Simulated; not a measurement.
## YHg (Pm-3m): heat capacity C_V against temperature, fitted and tested on a withheld row

System: YHg (Pm-3m), 1 Y and 1 Hg in the cell. Cell as run: a = 3.666, b = 3.666, c = 3.666 Å, angles 90.0, 90.0, 90.0°, 2 atoms. From the study “Lattice dynamics of YHg (Pm-3m)”.

Method: DFT PBEsol, scalar-relativistic, plane waves, PAW; PAW set soft_1. Settings shared by all rows: cutoff 420 eV, 12×12×12 k-mesh, 4×4×4 q-mesh, Methfessel-Paxton occupations, smearing width 0.2 eV, PAW set soft 1. The phonon runs are without spin polarisation, although the cell has an odd electron count. Spin-orbit coupling is left out, which can matter for the heavy elements here. These are harmonic frequencies at zero temperature: anharmonic shifts, linewidths and thermal expansion are left out.

Harmonic thermodynamic functions per atom, from the density of states. Interpolated from a 4×4×4 q mesh.

Results; the value marked ? is withheld:

```csv
temperature (K),heat capacity C_V (J/mol-atom/K)
0,0.00
50,15.78
100,21.73
200,?
300,24.54
400,24.71
500,24.80
600,24.84
700,24.87
800,24.88
900,24.90
1000,24.90
```

Fit the rows given and predict the heat capacity C_V at temperature = 200 K.

**Law.** At high temperature the harmonic heat capacity approaches 3R as C_V = 3R (1 − Θ²/20T² + b/T⁴), a parabola in 1/T², with Θ the second-moment Debye temperature. Only rows above 0.85 × 3R are used. In symbols, C_V = c0 + c1 w + c2 w², w = 10⁴/T², with heat capacity C_V in J/mol-atom/K.

**Fit.** Least squares on 9 rows gives c0 = 24.9412, c1 = -3.6648 and c2 = 0.4536.

```csv
temperature (K),w,computed,fit,computed − fit
100,1,21.73,21.730,0.000
300,0.11111,24.54,24.540,0.000
400,0.0625,24.71,24.714,-0.004
500,0.04,24.80,24.795,0.005
600,0.027778,24.84,24.840,0.000
700,0.020408,24.87,24.867,0.003
800,0.015625,24.88,24.884,-0.004
900,0.012346,24.90,24.896,0.004
1000,0.01,24.90,24.905,-0.005
```

The intercept, 24.94, stands against 3R = 24.94 J/(mol K). From the linear term, Θ = √(−20 × 10⁴ c1 / c0) = 171 K.

**Prediction.** At temperature = 200 K, w = 0.25, so the law predicts 24.053 J/mol-atom/K. The computed value is 24.05 J/mol-atom/K, within one unit of its last digit of the prediction. The row lies between fitted rows, so this is an interpolation. The miss is of the size of the rounding of the printed values.

Measured cost: 7.6 min on 4 threads of Arm Neoverse V1, shared host (DFPT phonons, PBEsol, YHg, 2 atoms, k-mesh 12×12×12, cutoff 420 eV, q-mesh 4×4×4).

[Logs are printed without paths, hosts, clocks, repeated set-up lines and the standing remarks that a program may print on its own settings, such as how far it seeks lower states.]

[Hosts, paths, dates, database ids (printed as entryN), source tags and the programs' standing remarks are cut or masked in the printed files.]
